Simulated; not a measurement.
# What other settings do to the phonons of CeC2 (I4/mmm), part 2 of 2

Which inputs matter for the phonons of CeC2 (I4/mmm), and which break the run?

DFT PBEsol, scalar-relativistic, plane waves, PAW.

So far, highest frequency on the path or at a solved wavevector (cm⁻¹): step 3 (phonons on a q mesh) 1532.

### 4. Test: field response on

The change under test: field response on. The response to a static field needs a gap. Against the base run the input also has no q mesh and a cap on SCF iterations.

Input file input.yaml:

```yaml
crystal:
  lattice:
    - [-1.8511439244, 1.8511439244, 3.1233716128]
    - [1.8511439244, -1.8511439244, 3.1233716128]
    - [1.8511439244, 1.8511439244, -3.1233716128]
  atoms:
    - { symbol: Ce, position: [0.0, 0.0, 0.0] }
    - { symbol: C, position: [0.3948862179, 0.3948862179, 0.0] }
    - { symbol: C, position: [0.6051137821, 0.6051137821, 0.0] }
kpoints:
  mp_grid: { grid: [16, 16, 16] }
hamiltonian:
  xc: pbesol
scf:
  occupations: { method: methfessel_paxton, width: 0.2 }
  max_iter: 80
output:
  eigenvalues: true
phonons:
  method: dfpt
  dielectric: true
  rigid_motions: translations
```

Launch:

```console
$ dft run input.yaml --threads 8 --pin off --max-ram 14336MiB --backend cpu --events-out ev --progress --plain --runs-dir out
```

Numbers of over 12 decimals in the logs are rounded to 6 here.

What it wrote:

```text
band count auto-derived: 20 (N_el = 20.0; filled up to band 10; 14 by the electrons, moments and atoms)
Engine: dft, aarch64-unknown-linux-gnu
Pseudopotentials: kind: paw
Pseudopotential: Ce, paw, valence charge 12, recommended cutoff 420 eV (normal), Ce.paw
Pseudopotential: C, paw, valence charge 4, recommended cutoff 420 eV (normal), C.paw
Functional definition: PBEsol
  exchange = pbesol_x
  correlation = pbesol_c
Crystal: 3 atoms, lattice volume = 42.812 Å³
Basis set: ecut = 420 eV, 831 PW (Γ), exchange–correlation on 60×60×60 points (8 copies of the dense FFT grid, shifted against one another)
Bands: 20, of which v1, the nominal top of the filled ones, is band 10 counted from 1 (9 counted from 0)
Symmetry: 16 space group operations
k-points: 1098 of 4096 (irreducible under 2 space group operations, time reversal used)
Non-local potential: Ce, projectors of the file, l = 0: 3, l = 1: 2, l = 2: 2, l = 3: 3
Non-local potential: C, projectors of the file, l = 0: 2, l = 1: 2, l = 2: 1
PAW form: soft (Blöchl's): semilocal exchange-correlation on the pseudo side does not see the compensation charge
PAW frozen core: Ce, regenerated for the run's functional, and the local potential with it (the file was generated under x = pbe(κ = 0.804, μ = 0.219515), c = pbe(β = 0.066725))
PAW frozen core: C, regenerated for the run's functional, and the local potential with it (the file was generated under x = pbe(κ = 0.804, μ = 0.219515), c = pbe(β = 0.066725))
PAW one-centre angular grid: Ce, 590 points (default); XC on 64 Gauss nodes
PAW one-centre angular grid: C, 110 points (default); XC on 64 Gauss nodes
Initial density: superposition of atomic densities (chi_scale 0.1, normalization cell, long waves kept (reshape's long-wave potential 0.00 eV rms))
Initial wavefunctions: pseudopotential atomic-orbital guess
Functional: x = pbesol(κ = 0.804, μ = 0.123457), c = pbesol(β = 0.046)
SCF iter   1: F=—  HF=-6983.381155 eV  |F-HF|=—  |Δ(HF+E_count)|=         —  Δρ=2.18e-1  dr2=1.64e1  ethr=3.10e-3  ⟨swp⟩=5.1  Hψ=92910  notcnv=0
preconditioner: auto → Kerker (q_TF=auto, 2.403 Å⁻¹)  [metal: Δε(μ)=0.005 eV  Ē_g=14.185 eV  σ=0.200 eV  W_gap=0.02  n_scr=14 (ndim 8)  ℏωp=24.1 eV  f_vac=0.002  D(μ)=1.22/eV (n_scr^D=10)]
SCF iter   2: F=—  HF=-6978.739567 eV  |F-HF|=—  |Δ(HF+E_count)|=    4.64e0  S|Δr|=    0.00e0  Δρ=6.43e-2  dr2=5.16e-1  ethr=3.10e-3  ⟨swp⟩=4.0  Hψ=66787  notcnv=0  defer=2521
SCF iter   3: F=—  HF=-6978.601772 eV  |F-HF|=—  |Δ(HF+E_count)|=   1.38e-1  S|Δr|=    0.00e0  Δρ=3.52e-2  dr2=1.65e-1  ethr=2.58e-3  ⟨swp⟩=3.5  Hψ=46132  notcnv=0  defer=1137
SCF iter   4: F=—  HF=-6978.590551 eV  |F-HF|=—  |Δ(HF+E_count)|=   1.12e-2  S|Δr|=    0.00e0  Δρ=1.19e-2  dr2=6.34e-2  ethr=8.26e-4  ⟨swp⟩=2.7  Hψ=42135  notcnv=0  defer=1137
SCF iter   5: F=—  HF=-6978.592803 eV  |F-HF|=—  |Δ(HF+E_count)|=   2.25e-3  S|Δr|=    0.00e0  Δρ=1.32e-2  dr2=7.71e-2  ethr=3.17e-4  ⟨swp⟩=2.5  Hψ=44732  notcnv=0  defer=649
SCF iter   6: F=—  HF=-6978.583999 eV  |F-HF|=—  |Δ(HF+E_count)|=   8.80e-3  S|Δr|=    0.00e0  Δρ=4.41e-3  dr2=8.12e-3  ethr=3.17e-4  ⟨swp⟩=2.1  Hψ=30145  notcnv=0  defer=484
SCF iter   7: F=—  HF=-6978.583008 eV  |F-HF|=—  |Δ(HF+E_count)|=   9.92e-4  S|Δr|=    0.00e0  Δρ=2.56e-4  dr2=3.13e-5  ethr=4.06e-5  ⟨swp⟩=1.0  Hψ=21941  notcnv=0  defer=447
SCF iter   8: F=—  HF=-6978.583023 eV  |F-HF|=—  |Δ(HF+E_count)|=   1.58e-5  S|Δr|=    0.00e0  Δρ=4.40e-4  dr2=8.54e-5  ethr=1.57e-7  ⟨swp⟩=2.1  Hψ=33189  notcnv=0  defer=405
SCF iter   9: F=—  HF=-6978.583015 eV  |F-HF|=—  |Δ(HF+E_count)|=   8.80e-6  S|Δr|=    0.00e0  Δρ=1.78e-4  dr2=1.45e-5  ethr=1.57e-7  ⟨swp⟩=1.0  Hψ=21488  notcnv=0  defer=405
SCF iter  10: F=—  HF=-6978.583012 eV  |F-HF|=—  |Δ(HF+E_count)|=   2.73e-6  S|Δr|=    0.00e0  Δρ=1.71e-5  dr2=1.61e-7  ethr=7.23e-8  ⟨swp⟩=1.0  Hψ=21476  notcnv=0  defer=405
SCF iter  11: F=—  HF=-6978.583011 eV  |F-HF|=—  |Δ(HF+E_count)|=   5.55e-7  S|Δr|=    0.00e0  Δρ=4.82e-6  dr2=1.35e-8  ethr=8.03e-10  ⟨swp⟩=1.9  Hψ=26389  notcnv=0  defer=405
SCF iter  12: F=—  HF=-6978.583011 eV  |F-HF|=—  |Δ(HF+E_count)|=   1.81e-9  S|Δr|=    0.00e0  Δρ=1.26e-6  dr2=4.37e-10  ethr=6.76e-11  ⟨swp⟩=1.9  Hψ=26044  notcnv=0  defer=405
SCF iter  13: F=-6978.583011 eV  HF=-6978.583011 eV  |F-HF|=8.19e-12  |Δ(HF+E_count)|=  1.17e-10  S|Δr|=    0.00e0  Δρ=1.92e-7  dr2=2.36e-11  ethr=1.00e-12  ⟨swp⟩=8.1  Hψ=103308  notcnv=0
SCF 1 converged in 13 iterations: F = -6978.583011 eV  dr2 = 2.36e-11
[...]
Step failed. What follows is not a result of the run: it is the report of the last solve that finished, which converged after 13 SCF iterations.
Free energy (F): -6978.583011 eV
Harris-Foulkes:  -6978.583011 eV  (|F-HF|=8.19e-12)
Internal energy: -6978.603533 eV  (E = F + TS)
E sigma→0 (E₀):  -6978.588142 eV
Entropy (-TS):   0.020522 eV (6.841 meV/atom)
Fermi energy:    12.605800 eV
--- Per-component energies (eV) ---
  E_band       = 17.834002
  E_kinetic    = 554.146540
  E_local      = -501.570781  (includes V_loc(G=0)·N_el)
  E_nonlocal   = 4.729555
  E_hartree    = 152.733361
  E_xc         = -320.440689
  E_vxc        = -369.901702  (∫ρ·V_xc dr)
  E_paw        = -5575.058822  (= ΣΔE_a)
  E_vpaw       = 24.963664  (= ΣTr[D̂ρ^β])
  E_aug_tail   = 0.000013  (compensation charges beyond the density's cutoff)
  E_ewald      = -1293.411207
  E_core_change = 0.268497  (= ΣΔE_core)
  E_smearing   = 0.020522  (= −TS)
  E_closure    = -0.000000  (closes the sum)
  Σ components = -6978.583011   (vs F -6978.583011, Δ=0.00e0)
--- Band table (eV; the first three rows and the last of 1098) ---
  k-point 0: bands = [... 6 lower, 7.8532, 9.6105, 9.6105, 12.2476, 12.2476, 12.8447, 13.1170, 13.2995, ... 6 higher]
  k-point 1: bands = [... 6 lower, 7.8066, 9.3317, 9.5941, 12.0368, 12.3760, 12.9530, 13.0217, 13.3212, ... 6 higher]
  k-point 2: bands = [... 6 lower, 7.7039, 8.7715, 9.5685, 11.6168, 12.6345, 12.9482, 13.0986, 13.2438, ... 6 higher]
  k-point 1097: bands = [... 6 lower, 9.4446, 9.4446, 10.1542, 11.7072, 13.1511, 13.1657, 13.2045, 13.2400, ... 6 higher]
End of that report.
Error: Γ-DFPT ε∞ and Z* are undefined for a ground state with partly filled bands, as here, since free carriers in a crystal screen a static homogeneous field. In a gapped crystal the cause is smearing tails, as with the default Fermi–Dirac width of 0.1 eV at gaps under some 2 eV. If the crystal has a gap, set `scf.occupations.method: fixed`, or, in a phonon run without `phonons.dynamical_quadrupoles`, leave `phonons [...]
```

It took 8.4 s on 8 threads of Arm Neoverse V2, shared host; peak memory 1 GiB.

The run ended with an error after its SCF cycle had converged; no result of it is taken.

The fault put into the input: a field response asked of a metal.

### 5. Test: Gaussian smearing 0.3 eV

The change under test: Gaussian smearing 0.3 eV. Smearing changes how the states near the Fermi level or the gap screen a displacement. Against the base run the input also has a 2×2×2 q mesh.

input.yaml, the sections that differ from step 4:

```yaml
scf:
  occupations: { method: gaussian, width: 0.3 }
phonons:
  method: dfpt
  qmesh: [2, 2, 2]
  temperatures: { t_max: 1000, t_step: 50 }
  qpath:
    path:
      - [[0.0, 0.0, 0.0], [0.0, 0.0, 0.5], [0.25, 0.25, 0.25], [0.0, 0.5, 0.0], [0.0, 0.0, 0.0], [0.5, 0.5, -0.5], [0.33781588, 0.66218412, -0.33781588]]
      - [[-0.33781588, 0.33781588, 0.33781588], [0.0, 0.0, 0.0]]
      - [[0.0, 0.0, 0.5], [-0.17563176, 0.17563176, 0.5]]
      - [[0.5, 0.5, -0.17563176], [0.5, 0.5, -0.5]]
    npoints: 10
# crystal, kpoints, hamiltonian, output: as in step 4
```

What it wrote:

```text
[...]
Crystal: 3 atoms, lattice volume = 42.812 Å³
Basis set: ecut = 420 eV, 831 PW (Γ), exchange–correlation on 60×60×60 points (8 copies of the dense FFT grid, shifted against one another)
Bands: 20, of which v1, the nominal top of the filled ones, is band 10 counted from 1 (9 counted from 0)
Symmetry: 16 space group operations
k-points: 349 of 4096
[...]
SCF iter   1: F=—  HF=-6978.676781 eV  |F-HF|=—  |Δ(HF+E_count)|=         —  Δρ=1.27e-2  dr2=8.80e-2  ethr=1.77e-3  ⟨swp⟩=5.0  Hψ=28201  notcnv=0
[...]
SCF iter   9: F=-6978.666378 eV  HF=-6978.666378 eV  |F-HF|=9.09e-13  |Δ(HF+E_count)|=  2.36e-11  Δρ=9.85e-8  dr2=2.08e-12  ethr=1.00e-12  ⟨swp⟩=6.1  Hψ=28974  notcnv=0
the search or the solves at the SCF's close seem to have found levels that the self-consistency loop had missed (the run counts 1). By its estimate they hold under 1e-12 electrons; where the run keeps them, the occupations were computed again with them
SCF 1 converged in 9 iterations: F = -6978.666378 eV  dr2 = 2.08e-12
[...]
SCF iter   8: F=-6978.666378 eV  HF=-6978.666378 eV  |F-HF|=1.82e-12  |Δ(HF+E_count)|=  9.09e-13  Δρ=5.75e-9  dr2=1.04e-14  ethr=1.00e-12  ⟨swp⟩=1.1  Hψ=15407  notcnv=0
SCF 2 converged in 8 iterations: F = -6978.666378 eV  dr2 = 1.04e-14
[...]
SCF converged after 9 iterations
Free energy (F): -6978.666378 eV
[...]
Internal energy: -6978.508158 eV  (E = F + TS)
E sigma→0 (E₀):  -6978.587268 eV
Entropy (-TS):   -0.158220 eV (-52.740 meV/atom)
Fermi energy:    12.612618 eV
[...]
--- Band table (eV; the first three rows and the last of 349) ---
  k-point 0: bands = [... 6 lower, 7.8630, 9.6355, 9.6355, 12.2529, 12.2529, 12.9668, 13.1391, 13.4278, ... 6 higher]
  k-point 1: bands = [... 6 lower, 7.8161, 9.3529, 9.6182, 12.0493, 12.3903, 13.0689, 13.1028, 13.4649, ... 6 higher]
  k-point 2: bands = [... 6 lower, 7.7129, 8.7863, 9.5907, 11.6297, 12.6802, 13.0713, 13.2167, 13.4008, ... 6 higher]
  k-point 348: bands = [... 6 lower, 9.4687, 9.4687, 10.1638, 11.7231, 13.2757, 13.2994, 13.3039, 13.3509, ... 6 higher]
[...]
ASR residual: 3.016e-5 → 0.000e0 eV/Å²; symmetrization residual: 5.226e-7 eV/Å²
  ASR residual per site (eV/Å²): 2.33e-5 3.02e-5 3.02e-5
  Γ frequencies (cm⁻¹): 0.00 0.00 0.00 337.34 337.34 354.45 354.45 394.81 1534.12
--- Phonons (arbitrary-q DFPT): 4 irreducible q on the 2×2×2 mesh ---
[...]
interpolated dispersion: 94 rows × 9 modes
[...]
zero-point energy: 0.222393 eV/cell   skipped modes (ω ≤ 0): 3   left out of the sums: 3.47e-5 of the cell's modes: C_V's classical limit lies that fraction below 3 k_B per atom; for a crystal, a wire or a layer, F and S can be off by more, and a phonons.interpolated_qmesh denser along its periods is the remedy for the sampling
```

It took 3.4 min on 8 threads; peak memory 2.6 GiB; 25 min of CPU time.

Numbers from this step:

| Quantity | Value |
| --- | --- |
| sum-rule residual before enforcement | 3.02e-5 eV/Å² |
| lowest frequency on the path | 0 cm⁻¹ |
| highest frequency on the path or at a solved wavevector | 1534 cm⁻¹ |
| mean frequency | 398.6 cm⁻¹ |
| Debye temperature (second moment) | 1049 K |
| logarithmic mean frequency | 277.4 cm⁻¹ |
| highest optical mode at the zone centre (no LO-TO term) | 1534 cm⁻¹ |
| lowest optical zone-centre mode | 337.3 cm⁻¹ |
| lowest mode on the q mesh (acoustic modes at Γ apart) | 91.05 cm⁻¹ |
| zero-point energy per atom | 74.13 meV |
| heat capacity at 300 K | 19.16 J/(mol atoms K) |
| vibrational entropy at 300 K | 22.17 J/(mol atoms K) |
| edges of the widest gap between branches, on path and mesh | 422.8, 1453 cm⁻¹ |

Frequencies (cm⁻¹) solved at each irreducible wavevector; negative means imaginary. Frequencies by wavevector, by row:

| q in reciprocal lattice units | star | mode 1 | mode 2 | mode 3 | mode 4 | mode 5 | mode 6 | mode 7 | mode 8 | mode 9 |
| --- | --- | --- | --- | --- | --- | --- | --- | --- | --- | --- |
| 0 0 0 | 1 | 0 | 0 | 0 | 337.3 | 337.3 | 354.4 | 354.4 | 394.8 | 1534 |
| 0 0 -0.5 | 2 | 91.3 | 111.1 | 144.4 | 310.6 | 340.4 | 360.5 | 360.7 | 396.3 | 1477 |
| 0 -0.5 0 | 4 | 95.6 | 117.1 | 149.2 | 330.2 | 347 | 357.7 | 368.4 | 403.7 | 1479 |
| -0.5 -0.5 -0.5 | 1 | 91 | 91 | 136.1 | 319.2 | 319.2 | 343.9 | 348 | 348 | 1453 |

Patterns of degenerate modes are one choice out of their space. Modes at Γ, with each element's share of the kinetic energy:

| mode | frequency (cm⁻¹) | symmetry | Ce % | C % |
| --- | --- | --- | --- | --- |
| 1 | 0.0 | acoustic | 85 | 15 |
| 2 | 0.0 | acoustic | 85 | 15 |
| 3 | 0.0 | acoustic | 85 | 15 |
| 4 | 337.3 | Eu | 15 | 85 |
| 5 | 337.3 | Eu | 15 | 85 |
| 6 | 354.4 | Eg | 0 | 100 |
| 7 | 354.4 | Eg | 0 | 100 |
| 8 | 394.8 | A2u | 15 | 85 |
| 9 | 1534.1 | A1g | 0 | 100 |

With Gaussian smearing 0.3 eV the modes at Γ move by up to 20.1 cm⁻¹.

### 6. Test: Gaussian smearing 0.01 eV

The change under test: Gaussian smearing 0.01 eV. Smearing changes how the states near the Fermi level or the gap screen a displacement. Against the base run the input also has a 2×2×2 q mesh.

input.yaml, as its differences from that of step 5:

```diff
@@ -14,3 +14,3 @@
 scf:
-  occupations: { method: gaussian, width: 0.3 }
+  occupations: { method: gaussian, width: 0.01 }
 output:
```

What it wrote:

```text
[...]
Crystal: 3 atoms, lattice volume = 42.812 Å³
Basis set: ecut = 420 eV, 831 PW (Γ), exchange–correlation on 60×60×60 points (8 copies of the dense FFT grid, shifted against one another)
Bands: 20, of which v1, the nominal top of the filled ones, is band 10 counted from 1 (9 counted from 0)
Symmetry: 16 space group operations
k-points: 349 of 4096
[...]
SCF iter   1: F=—  HF=-6978.595147 eV  |F-HF|=—  |Δ(HF+E_count)|=         —  Δρ=8.08e-3  dr2=3.45e-2  ethr=1.77e-3  ⟨swp⟩=6.0  Hψ=31938  notcnv=0  defer=4
[...]
SCF iter   9: F=-6978.588307 eV  HF=-6978.588307 eV  |F-HF|=7.28e-12  |Δ(HF+E_count)|=  3.64e-11  Δρ=1.59e-7  dr2=6.54e-12  ethr=1.00e-12  ⟨swp⟩=10.5  Hψ=33012  notcnv=0
SCF 1 converged in 9 iterations: F = -6978.588307 eV  dr2 = 6.54e-12
[...]
SCF iter   8: F=-6978.588307 eV  HF=-6978.588307 eV  |F-HF|=2.73e-12  |Δ(HF+E_count)|=  2.73e-12  Δρ=8.37e-9  dr2=1.15e-14  ethr=1.00e-12  ⟨swp⟩=1.0  Hψ=15363  notcnv=0
SCF 2 converged in 8 iterations: F = -6978.588307 eV  dr2 = 1.15e-14
[...]
SCF converged after 9 iterations
Free energy (F): -6978.588307 eV
[...]
Internal energy: -6978.588065 eV  (E = F + TS)
E sigma→0 (E₀):  -6978.588186 eV
Entropy (-TS):   -0.000242 eV (-0.081 meV/atom)
Fermi energy:    12.605139 eV
[...]
--- Band table (eV; the first three rows and the last of 349) ---
  k-point 0: bands = [... 6 lower, 7.8540, 9.6152, 9.6152, 12.2474, 12.2474, 12.8655, 13.1237, 13.3160, ... 6 higher]
  k-point 1: bands = [... 6 lower, 7.8073, 9.3357, 9.5987, 12.0381, 12.3771, 12.9724, 13.0426, 13.3519, ... 6 higher]
  k-point 2: bands = [... 6 lower, 7.7045, 8.7741, 9.5726, 11.6181, 12.6400, 12.9779, 13.1185, 13.2802, ... 6 higher]
  k-point 348: bands = [... 6 lower, 9.4497, 9.4497, 10.1551, 11.7121, 13.1671, 13.1884, 13.2167, 13.2538, ... 6 higher]
[...]
ASR residual: 6.955e-5 → 0.000e0 eV/Å²; symmetrization residual: 7.147e-7 eV/Å²
  ASR residual per site (eV/Å²): 3.19e-5 6.96e-5 6.96e-5
  Γ frequencies (cm⁻¹): 0.00 0.00 0.00 337.86 337.86 338.31 338.31 391.71 1516.71
--- Phonons (arbitrary-q DFPT): 4 irreducible q on the 2×2×2 mesh ---
[...]
interpolated dispersion: 94 rows × 9 modes
[...]
```

It took 2.4 min on 8 threads; peak memory 2.4 GiB; 18 min of CPU time.

Numbers from this step:

```
sum-rule residual before enforcement                       : 6.96e-5 eV/Å²
highest frequency on the path or at a solved wavevector    : 1517 cm⁻¹
mean frequency                                             : 395.8 cm⁻¹
Debye temperature (second moment)                          : 1044 K
logarithmic mean frequency                                 : 274.3 cm⁻¹
highest optical mode at the zone centre (no LO-TO term)    : 1517 cm⁻¹
lowest optical zone-centre mode                            : 337.9 cm⁻¹
lowest mode on the q mesh (acoustic modes at Γ apart)      : 92.18 cm⁻¹
zero-point energy per atom                                 : 73.6 meV
heat capacity at 300 K                                     : 19.22 J/(mol atoms K)
vibrational entropy at 300 K                               : 22.41 J/(mol atoms K)
edges of the widest gap between branches, on path and mesh : 419.9, 1462 cm⁻¹
```

Frequencies (cm⁻¹) solved at each irreducible wavevector; negative means imaginary. Frequencies by wavevector, by row:

| q in reciprocal lattice units | star | mode 1 | mode 2 | mode 3 | mode 4 | mode 5 | mode 6 | mode 7 | mode 8 | mode 9 |
| --- | --- | --- | --- | --- | --- | --- | --- | --- | --- | --- |
| 0 0 0 | 1 | 0 | 0 | 0 | 337.9 | 337.9 | 338.3 | 338.3 | 391.7 | 1517 |
| 0 0 -0.5 | 2 | 92.2 | 113.5 | 145.8 | 319.1 | 342.6 | 357.6 | 357.7 | 402.1 | 1474 |
| 0 -0.5 0 | 4 | 92.9 | 108.9 | 149.5 | 329.3 | 339.2 | 347.1 | 364.5 | 401 | 1475 |
| -0.5 -0.5 -0.5 | 1 | 92.6 | 92.6 | 136.1 | 319.9 | 319.9 | 338.5 | 338.5 | 342.4 | 1462 |

Patterns of degenerate modes are one choice out of their space. The modes at Γ (shares of kinetic energy by element, %):

| mode | frequency (cm⁻¹) | symmetry | Ce % | C % |
| --- | --- | --- | --- | --- |
| 1 | 0.0 | acoustic | 85 | 15 |
| 2 | 0.0 | acoustic | 85 | 15 |
| 3 | 0.0 | acoustic | 85 | 15 |
| 4 | 337.9 | Eu | 15 | 85 |
| 5 | 337.9 | Eu | 15 | 85 |
| 6 | 338.3 | Eg | 0 | 100 |
| 7 | 338.3 | Eg | 0 | 100 |
| 8 | 391.7 | A2u | 15 | 85 |
| 9 | 1516.7 | A1g | 0 | 100 |

With Gaussian smearing 0.01 eV the modes at Γ move by up to 15.8 cm⁻¹.

### 7. Outcome

* highest optical mode at the zone centre (no LO-TO term), base: 1532 cm⁻¹
* lowest optical zone-centre mode, base: 334 cm⁻¹
* highest optical mode at the zone centre (no LO-TO term), Gaussian smearing 0.3 eV: 1534 cm⁻¹
* lowest optical zone-centre mode, Gaussian smearing 0.3 eV: 337 cm⁻¹
* highest optical mode at the zone centre (no LO-TO term), Gaussian smearing 0.01 eV: 1517 cm⁻¹
* lowest optical zone-centre mode, Gaussian smearing 0.01 eV: 338 cm⁻¹

What this shows: Of the tests that ran, the largest move (20.1 cm⁻¹) comes with Gaussian smearing 0.3 eV. With field response on the run ended with an error: a field response asked of a metal. With Gaussian smearing 0.3 eV the modes at Γ move by up to 20.1 cm⁻¹. With Gaussian smearing 0.01 eV the modes at Γ move by up to 15.8 cm⁻¹. With no gap, or one that is small against the smearing, the frequencies hang on the k mesh and the smearing, most of all near Kohn anomalies. The phonon runs are without spin polarisation, although Ce often carries a moment. The 4f shell is treated without a U, so valence and screening may be off. Spin-orbit coupling is left out, which can matter for the heavy elements here. A phonon run warned that its eigensolver left some bands unconverged in a pass. These are harmonic frequencies at zero temperature: anharmonic shifts, linewidths and thermal expansion are left out.

[Logs are printed without paths, hosts, clocks, repeated set-up lines and the standing remarks that a program may print on its own settings, such as how far it seeks lower states.]

[Hosts, paths, dates, database ids (printed as entryN), source tags and the programs' standing remarks are cut or masked in the printed files.]
